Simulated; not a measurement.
# LiBr (Fm-3m):H_i (+1), local modes and isotope shifts

Which modes are local to H_i in LiBr (Fm-3m), and how do they shift with mass?

Program: an electronic-structure code. Level of theory: plane-wave PAW DFT, PBE; finite-displacement force constants among the atoms nearest to a defect, the others at rest. Results are calculated unless marked as measured.

## (1) Set-up

The cell holds 55 atoms: 27 Li, 27 Br and 1 H. Cell: a = 11.686 Å, b = 11.686 Å, c = 11.686 Å, α = 60.0°, β = 60.0°, γ = 60.0°. It derives from LiBr (space group Fm-3m). Nearest the centre at fractional (0.417, 0.583, 0.583): Br28 at 1.21 Å, H55 at 1.35 Å, Li35 at 1.71 Å, Br16 at 2.83 Å, Br34 at 3.10 Å, Br12 at 3.10 Å, Br30 at 3.15 Å, Li51 at 3.18 Å. The cell carries charge +1.

The cell's shortest repeat is 11.7 Å.

## (2) Vibrational modes, charge +1

Forces under small displacements give the force constants. A mode that lives on the defect needs only the atoms around it, at up to six displacements each.

The 14 atoms nearest to the defect's light atom are displaced in turn, the others stay at rest.

The choice cuts a shell of neighbours at 4.40 Å, so modes on the outermost atoms depend on the cut, which can also split degenerate modes.

Input file phon.qp1.n14/input.yaml:

```yaml
crystal:
  lattice:
    - [0.0, 8.26332067, 8.26332067]
    - [8.26332067, 0.0, 8.26332067]
    - [8.26332067, 8.26332067, 0.0]
  atoms:
    - { symbol: Li, position: [0.00158804245, -0.00180745893, 0.00149991147] }
    - { symbol: Br, position: [0.16558971154, 0.16022086681, 0.17273466115] }
    - { symbol: Li, position: [-0.01142232086, 0.0111736531, 0.32039357291] }
    - { symbol: Br, position: [0.16560922321, 0.16018613676, 0.5042606384] }
    - { symbol: Li, position: [-0.01135587085, 0.01111693005, 0.68262972843] }
    - { symbol: Br, position: [0.16778290785, 0.16660148346, 0.83421193904] }
    - { symbol: Li, position: [0.00305348927, 0.33472432326, 0.00037789618] }
    - { symbol: Br, position: [0.16599138386, 0.49759643437, 0.16959821943] }
    - { symbol: Li, position: [-5.749564e-05, 0.33144018787, 0.33577442791] }
    - { symbol: Br, position: [0.16724902443, 0.49859336549, 0.49864837395] }
    - { symbol: Li, position: [0.00307102918, 0.33469682117, 0.66479461014] }
    - { symbol: Br, position: [0.16726954746, 0.4986246717, 0.8382849374] }
    - { symbol: Li, position: [-0.00190754177, 0.66315695884, 0.00544574906] }
    - { symbol: Br, position: [0.16449987219, 0.835297473, 0.16447697444] }
    - { symbol: Li, position: [-0.00186645733, 0.66308759363, 0.33619711606] }
    - { symbol: Br, position: [0.1888070844, 0.81095237054, 0.50139391639] }
    - { symbol: Li, position: [-0.00577756247, 0.65807844597, 0.67529841237] }
    - { symbol: Br, position: [0.16450081379, 0.8352909656, 0.83847850127] }
    - { symbol: Li, position: [0.33664607256, 0.00163311885, -0.00232489227] }
    - { symbol: Br, position: [0.50018443879, 0.16469043727, 0.16900728625] }
    - { symbol: Li, position: [0.34175579539, 0.00547347075, 0.32784002955] }
    - { symbol: Br, position: [0.50252297721, 0.17094850283, 0.49888023697] }
    - { symbol: Li, position: [0.33657644664, 0.00162834929, 0.66694896037] }
    - { symbol: Br, position: [0.50253986925, 0.17089474709, 0.83052667573] }
    - { symbol: Li, position: [0.33150386369, 0.32955565612, 0.00558699885] }
    - { symbol: Br, position: [0.50354448667, 0.49623309531, 0.16464357412] }
    - { symbol: Li, position: [0.33148370882, 0.32962335759, 0.33621834984] }
    - { symbol: Br, position: [0.48051097082, 0.51919976097, 0.50166773959] }
    - { symbol: Li, position: [0.32636704985, 0.32531466531, 0.67556180036] }
    - { symbol: Br, position: [0.50357064146, 0.49620536924, 0.83853340611] }
    - { symbol: Li, position: [0.33392832834, 0.66583686368, 0.0015694385] }
    - { symbol: Br, position: [0.50121343831, 0.83249321456, 0.16474397701] }
    - { symbol: Li, position: [0.33383006252, 0.6659503544, 0.29873360804] }
    - { symbol: Br, position: [0.50118007383, 0.83248116163, 0.50440543246] }
    - { symbol: Li, position: [0.33388987501, 0.66578855296, 0.70444569486] }
    - { symbol: Br, position: [0.50219851127, 0.83378598323, 0.83339906859] }
    - { symbol: Li, position: [0.66507497692, -0.00326877532, 0.00276150142] }
    - { symbol: Br, position: [0.83398123923, 0.16581718003, 0.16289548023] }
    - { symbol: Li, position: [0.66503910333, -0.00326767811, 0.33837140751] }
    - { symbol: Br, position: [0.83386916109, 0.16590868835, 0.50151969313] }
    - { symbol: Li, position: [0.66831865412, -0.00020568552, 0.66740558655] }
    - { symbol: Br, position: [0.83397895691, 0.16581147644, 0.84009977893] }
    - { symbol: Li, position: [0.66640142403, 0.33337446889, 0.00159099061] }
    - { symbol: Br, position: [0.82881900509, 0.49726371027, 0.17259098798] }
    - { symbol: Li, position: [0.67923984395, 0.32054208789, 0.32031999778] }
    - { symbol: Br, position: [0.82885594523, 0.49726425814, 0.50416986466] }
    - { symbol: Li, position: [0.67913406111, 0.32066117907, 0.68267956595] }
    - { symbol: Br, position: [0.83507016517, 0.49961518205, 0.83408959125] }
    - { symbol: Li, position: [0.67012386354, 0.66822518969, -0.00244045539] }
    - { symbol: Br, position: [0.83319806352, 0.83198938726, 0.16882038083] }
    - { symbol: Li, position: [0.67443814839, 0.67344406337, 0.32748296392] }
    - { symbol: Br, position: [0.83954671572, 0.83420216306, 0.49875192521] }
    - { symbol: Li, position: [0.67014594972, 0.66821053618, 0.66694003581] }
    - { symbol: Br, position: [0.83958507192, 0.83418508641, 0.83027815977] }
    - { symbol: H, position: [0.33499035786, 0.66476275685, 0.50162408782] }
  host:
    repeats: [3, 3, 3]
    atoms:
      - { symbol: Li, position: [0.0, 0.0, 0.0] }
      - { symbol: Br, position: [0.5, 0.5, 0.5] }
total_charge: 1
basis:
  ecutwfc: 420
  xc_grid: 2
hamiltonian:
  xc: pbe
kpoints:
  mp_grid: { grid: [1, 1, 1] }
scf:
  occupations: { method: fermi_dirac, width: 0.01 }
  max_iter: 80
output: {}
checkpoint:
  read: "../qp1.relax_smeared.run"
  write: "../phon.qp1.n14.run"
  compress: false
  write_wavefunctions: false
  write_every: 100000
phonons:
  supercell: [1, 1, 1]
  displaced_sites: [9, 11, 15, 16, 20, 27, 28, 29, 31, 32, 33, 34, 50, 54]
```

Started as:

```
$ dft run input.yaml --threads 4 --pin off --max-ram 7536MiB --backend cpu --events-out ev --progress --plain --runs-dir out
```

Numbers of over 12 decimals in the logs are rounded to 6 here.

The log of the run:

```text
[... repeated set-up lines and file paths are left out, and long positions are rounded to six places ...]
Engine: dft, aarch64-unknown-linux-gnu
Pseudopotentials: kind: paw
Pseudopotential: Li, paw, valence charge 3, recommended cutoff 420 eV (normal), Li.paw
Pseudopotential: Br, paw, valence charge 7, recommended cutoff 420 eV (normal), Br.paw
Pseudopotential: H, paw, valence charge 1, recommended cutoff 420 eV (normal), H.paw
Functional definition: PBE
  parameter kappa = 0.804
  parameter beta = 0.066725
  exchange = pbe_x(kappa = kappa, mu = beta*pi^2/3)
  correlation = pbe_c(beta = beta)
Crystal: 55 atoms, lattice volume = 1128.480 Å³
Basis set: ecut = 420 eV, 22123 PW (Γ), exchange–correlation on 160×160×160 points (8 copies of the dense FFT grid, shifted against one another)
Bands: 190, of which v1, the nominal top of the filled ones, is band 135 counted from 1 (134 counted from 0)
Symmetry: 1 space group operations
k-points: 1
Non-local potential: Li, projectors of the file, l = 0: 3, l = 1: 2, l = 2: 1
Non-local potential: Br, projectors of the file, l = 0: 2, l = 1: 2, l = 2: 2
Non-local potential: H, projectors of the file, l = 0: 2, l = 1: 1
PAW form: soft (Blöchl's): semilocal exchange-correlation on the pseudo side does not see the compensation charge
PAW one-centre angular grid: Li, 110 points (default); XC on 64 Gauss nodes
PAW one-centre angular grid: Br, 110 points (default); XC on 64 Gauss nodes
PAW one-centre angular grid: H, 110 points (default); XC on 64 Gauss nodes
Initial density: read from a saved state, or passed on in memory by an earlier SCF of this step, an earlier step, the calling program or the single point that the run made first
Initial wavefunctions: those read from a saved state, or passed on in memory by an earlier step or the calling program
Functional: x = pbe(κ = 0.804, μ = 0.219515), c = pbe(β = 0.066725)
iter 1 solved again at ethr=1.37e-11 eV; its pass at ethr=3.10e-3 eV (dr2=3.71e-8 eV) is discarded
SCF iter   1: F=—  HF=-80772.489850 eV  |F-HF|=—  |Δ(HF+E_count)|=         —  Δρ=1.51e-6  dr2=3.69e-8  ethr=1.37e-11  ⟨swp⟩=2.0  Hψ=530  notcnv=0
preconditioner: auto → Resta (q_TF=auto, 2.150 Å⁻¹)  ε∞=2.9  [insulator: Δε(μ)=4.513 eV  Ē_g=11.680 eV  σ=0.010 eV  W_gap=1.00  n_scr=168 (ndim 8)  ℏωp=16.2 eV  f_vac=0.000  D(μ)=0.00/eV (n_scr^D=0)  ε∞_Penn≈2.9]
SCF iter   2: F=—  HF=-80772.489850 eV  |F-HF|=—  |Δ(HF+E_count)|=   5.31e-9  Δρ=7.29e-7  dr2=6.67e-9  ethr=1.37e-11  ⟨swp⟩=2.0  Hψ=283  notcnv=0
SCF iter   3: F=—  HF=-80772.489850 eV  |F-HF|=—  |Δ(HF+E_count)|=   7.44e-9  Δρ=2.59e-7  dr2=1.01e-9  ethr=2.47e-12  ⟨swp⟩=2.0  Hψ=283  notcnv=0
SCF iter   4: F=-80772.489850 eV  HF=-80772.489850 eV  |F-HF|=0.00e0  |Δ(HF+E_count)|=   1.48e-9  Δρ=4.90e-8  dr2=2.11e-11  ethr=1.00e-12  ⟨swp⟩=4.0  Hψ=697  notcnv=0
SCF 1 converged in 4 iterations: F = -80772.489850 eV  dr2 = 2.11e-11
[...]
SCF 2 converged in 7 iterations: F = -80772.489846 eV  dr2 = 4.02e-13
[...]
SCF 3 converged in 9 iterations: F = -80772.489842 eV  dr2 = 4.52e-12
[...]
SCF 4 converged in 7 iterations: F = -80772.489845 eV  dr2 = 4.57e-13
[...]
SCF 5 converged in 9 iterations: F = -80772.489843 eV  dr2 = 4.35e-12
[...]
eigensolver tolerance schedule calibrated: the retry pair's looser diagonalisation under-reported the residual by θ = 0.71 (0.10/decade); [...]
[...]
SCF 6 converged in 7 iterations: F = -80772.489842 eV  dr2 = 4.52e-13
[...]
SCF 7 converged in 9 iterations: F = -80772.489845 eV  dr2 = 4.26e-12
[...]
SCF 8 converged in 7 iterations: F = -80772.489844 eV  dr2 = 4.29e-13
[...]
SCF 9 converged in 9 iterations: F = -80772.489844 eV  dr2 = 4.28e-12
[...]
SCF 14 converged in 7 iterations: F = -80772.489840 eV  dr2 = 6.13e-13
[...]
eigensolver tolerance schedule calibrated: the retry pair's looser diagonalisation under-reported the residual by θ = 0.72 (0.10/decade); [...]
[...]
eigensolver tolerance schedule calibrated: the retry pair's looser diagonalisation under-reported the residual by θ = 0.71 (0.10/decade); [...]
[...]
eigensolver tolerance schedule calibrated: the retry pair's looser diagonalisation under-reported the residual by θ = 0.76 (0.11/decade); [...]
[...]
SCF 81 converged in 8 iterations: F = -80772.489849 eV  dr2 = 3.39e-12
[...]
SCF 82 converged in 7 iterations: F = -80772.489848 eV  dr2 = 8.27e-13
[...]
SCF 83 converged in 8 iterations: F = -80772.489847 eV  dr2 = 3.12e-12
[...]
SCF 84 converged in 7 iterations: F = -80772.489842 eV  dr2 = 8.36e-13
[...]
SCF 85 converged in 8 iterations: F = -80772.489850 eV  dr2 = 3.44e-12
SCF converged after 4 iterations
Free energy (F): -80772.489850 eV
Harris-Foulkes:  -80772.489850 eV  (|F-HF|=0.00e0)
Internal energy: -80772.489850 eV  (E = F + TS)
E sigma→0 (E₀):  -80772.489850 eV
Fermi energy:    4.325914 eV
--- Per-component energies (eV) ---
  E_band       = -2761.468999
  E_kinetic    = 4216.702890
  E_local      = -8505.242763  (includes V_loc(G=0)·N_el)
  E_nonlocal   = 1002.218891
  E_hartree    = 2191.111646
  E_xc         = -7455.287923
  E_vxc        = -3200.391534  (∫ρ·V_xc dr)
  E_paw        = -61225.464381  (= ΣΔE_a)
  E_vpaw       = -656.979181  (= ΣTr[D̂ρ^β])
  E_aug_tail   = -0.000684  (compensation charges beyond the density's cutoff)
  E_ewald      = -10996.527526
  E_smearing   = -0.000000  (= −TS)
  E_closure    = 0.000000  (closes the sum)
  E_deformation_potential = 10.549245  (in the stress; not in F)
  Σ components = -80772.489850   (vs F -80772.489850, Δ=0.00e0)
--- Forces (eV/Å), atoms counted from 1 ---
  atom   1  Li     0.00012787    -0.00044795    -0.00008346
  atom   2  Br     0.00071727     0.00013021    -0.00008977
  [... 9 atoms left out ...]
  atom  12  Br     0.00016747    -0.00028461    -0.00119587
  [... 3 atoms left out ...]
  atom  16  Br     0.00163326     0.00121739     0.00030745
  [... 11 atoms left out ...]
  atom  28  Br    -0.00151472     0.00137473     0.00046113
  atom  29  Li     0.00045513    -0.00018064     0.00001145
  atom  30  Br     0.00063651     0.00021167    -0.00015591
  [... 3 atoms left out ...]
  atom  34  Br     0.00020603    -0.00088543     0.00053931
  atom  35  Li     0.00026951     0.00071485     0.00018980
  [... 11 atoms left out ...]
  atom  47  Li    -0.00049182     0.00130175    -0.00015891
  [... 3 atoms left out ...]
  atom  51  Li     0.00037598    -0.00016064     0.00007113
  [... 3 atoms left out ...]
  atom  55  H      0.00102918    -0.00355282    -0.00018204
  max |Σ_I F_I| component: 3.60e-6 eV/Å
--- Band table (eV) ---
  k-point 0: bands = ["-42.4491", "-42.4491", "-42.4179", "-42.4176", [... 182 left out ...] "11.1727", "11.2359", "11.2430", "11.2452"]
--- Phonons: 84 displaced members + reference (amplitude 0.0025 Å, Σ member SCF iterations 646) ---
  symmetry images taken by strict's conditions (phonons.symmetry_images: auto; settled by no image being taken that strict refuses)
  force constants formed among 14 of 55 sites (Br 9, Br 11, Br 15, Li 16, Li 20, Br 27, Li 28, Br 29, Br 31, Li 32, Br 33, Li 34, Li 50, H 54); the other 41 at rest. The modes move the named sites alone.
  the frequencies, the zero-point energy and the sums are of the block with the acoustic sum rule laid on its rows. Row sums over every site: 1.1e-4 eV/Å² at the most
  transpose residual: 7.8e-5 eV/Å²
  largest component of a force at the reference: 3.6e-3 eV/Å on a named site, 1.3e-3 eV/Å on a site at rest
  frequencies among the named sites at Γ of the cell (cm⁻¹): 37.44 50.42 56.30 56.70 59.22 67.03 71.55 75.25 77.88 82.06 83.42 84.33 85.01 86.64 89.90 89.96 93.60 93.70 100.89 102.95 115.35 122.93 165.83 167.26 168.91 175.05 203.02 203.15 210.37 211.58 214.98 [...]
  unstable modes among the named sites: 0
  frequencies as built, with no sum rule (cm⁻¹): 37.44 50.41 56.30 56.70 59.22 67.03 71.55 75.25 77.88 82.06 83.42 84.33 85.01 86.64 89.90 89.96 93.60 93.70 100.89 102.94 115.33 122.92 165.82 167.25 168.91 175.04 203.02 203.15 210.37 211.58 214.98 216.10 [...]
  zero-point energy: 0.490550 eV/cell   skipped modes (ω ≤ 0): 0
  not written: the harmonic force-constant file, the file of eigenvectors (these modes' are written with the force constants), the density of states and the dispersion, which are of every site
```

Elapsed: 7 min, on 4 threads of Arm Neoverse V1, shared host; peak memory 1.1 GiB; 27 min of CPU time.

Frequencies (cm⁻¹): 37, 50, 56, 57, 59, 67, 72, 75, 78, 82, 83, 84, 85, 87, 90, 90, 94, 94, 101, 103, 115, 123, 166, 167, 169, 175, 203, 203, 210, 212, 215, 216, 234, 236, 237, 250, 263, 269, 302, 645, 769, 990.

The highest modes, neighbours within 0.3 cm⁻¹ together, with the atoms that hold the largest share of the mass-weighted motion:

```csv
mode (cm⁻¹),modes,mostly on,share
990,1,H55,0.96
769,1,H55,0.98
645,1,H55,0.99
302,1,6 Li atoms,0.99
269,1,Li35,0.79
263,1,Li33,0.81
250,1,2 Li atoms,0.97
237,1,6 Li atoms,0.99
236,1,6 Li atoms,1.00
234,1,6 Li atoms,0.99
216,1,4 Li atoms,0.97
215,1,4 Li atoms,0.99
```

Displacements in the mode at 990 cm⁻¹, the longest set to 1:

```csv
atom,x,y,z
H55,-0.71,0.71,0.00
Li33,-0.02,0.02,0.00
Li35,-0.02,0.02,0.00
Li21,0.00,0.00,0.02
Li17,0.00,0.00,-0.02
Li51,0.00,0.00,-0.02
Li29,0.00,0.00,0.02
```

The same force constants with one atom's mass changed (harmonic; one of equivalent atoms and modes; a selection: the three modes with most weight on each atom were tried, and rows pass where the shift fits the atom's share). 0.113 u is the muon, whose zero-point motion makes the harmonic value poor.

```csv
atom,mass (u),new mass (u),mode (cm⁻¹),with the new mass (cm⁻¹),old over new
H55,1.008,0.113,990,2904,0.341
H55,1.008,0.113,770,2279,0.338
H55,1.008,0.113,646,1916,0.337
H55,1.008,2.014,990,714,1.387
H55,1.008,2.014,770,549,1.401
H55,1.008,2.014,646,459,1.405
H55,1.008,3.016,990,595,1.664
H55,1.008,3.016,770,453,1.698
H55,1.008,3.016,646,378,1.707
Li35,6.940,6.015,269,287,0.937
Li35,6.940,6.015,250,258,0.968
Li33,6.940,6.015,115,118,0.981
```

## (3) Fewer atoms displaced

How many atoms must move for the mode to settle, and what does each cost?

The input phon.qp1.n1/input.yaml has the atoms of phon.qp1.n14/input.yaml; these sections differ:

```yaml
checkpoint:
  read: "../qp1.relax_smeared.run"
  write: "../phon.qp1.n1.run"
  compress: false
  write_wavefunctions: false
  write_every: 100000
phonons:
  supercell: [1, 1, 1]
  displaced_sites: [54]
```

The log of the run:

```text
[...]
Crystal: 55 atoms, lattice volume = 1128.480 Å³
Basis set: ecut = 420 eV, 22123 PW (Γ), exchange–correlation on 160×160×160 points (8 copies of the dense FFT grid, shifted against one another)
Bands: 190, of which v1, the nominal top of the filled ones, is band 135 counted from 1 (134 counted from 0)
Symmetry: 1 space group operations
k-points: 1
[...]
--- Band table (eV) ---
[...]
force constants formed among 1 of 55 sites (H 54); the other 54 at rest. The modes move the named sites alone.
[...]
transpose residual: 5.2e-5 eV/Å²
[...]
frequencies among the named sites at Γ of the cell (cm⁻¹): 642.13 763.89 972.12
  unstable modes among the named sites: 0
  frequencies as built, with no sum rule (cm⁻¹): 642.13 763.89 972.11
  zero-point energy: 0.147425 eV/cell   skipped modes (ω ≤ 0): 0
[...]
[key lines of the parts left out:]
SCF converged after 4 iterations
Free energy (F): -80772.489850 eV
Fermi energy:    4.325914 eV
```

It took 35 s on 4 threads; peak memory 1.1 GiB; 2.2 min of CPU time.

The three highest modes against the number of displaced atoms:

```csv
atoms,modes (cm⁻¹),time
1,"972, 764, 642",35 s
2,"974, 764, 643",65 s
4,"980, 767, 644",2.1 min
8,"983, 769, 645",4.1 min
14,"990, 769, 645",7 min
```

## (4) Outcome

| Quantity | Value |
| --- | --- |
| atoms displaced | 14 |
| highest modes | 990, 769, 645, 302 cm⁻¹ |
| highest mode lies on | H55, share 0.96 |

The highest mode among the displaced atoms lies at 990 cm⁻¹, with a share of 0.96 on H55. More than 3 % above the host's highest zone-centre mode (321 cm⁻¹, from a linear-response run of the host's unit cell, which may be at another functional or a lower cutoff, so it is good to some per cent) lie 990 cm⁻¹ (H55), 769 cm⁻¹ (H55), 645 cm⁻¹ (H55). A mode above the host's spectrum can't spread into the crystal, and holding atoms can only lower the highest mode, so that one is local unless the host has higher modes off the zone centre. In the relaxed cell the nearest neighbours of H55 are Br28 at 1.70 Å, Br16 at 1.71 Å and Li35 at 2.37 Å. Deuterium moves the 990 cm⁻¹ mode to 714 cm⁻¹, a ratio of 1.387 against √2 = 1.414 for a hydrogen on a fixed wall. The highest mode is within 1 % of its last value from 8 atoms on, at 4.1 min against 7 min. Limits: harmonic modes at zero temperature, the far atoms held, one cell of 55 atoms sampled at the zone centre, and PBE's own bond lengths, which move frequencies by a few per cent.

[Logs are printed without paths, hosts, clocks, repeated set-up lines and the standing remarks that a program may print on its own settings, such as how far it seeks lower states.]

[Hosts, paths, dates, database ids (printed as entryN), source tags and the programs' standing remarks are cut or masked in the printed files.]

[For some hosts the program warned that the k-mesh of the response run may be too coarse for force constants and the static dielectric constant; such warnings are not shown here.]
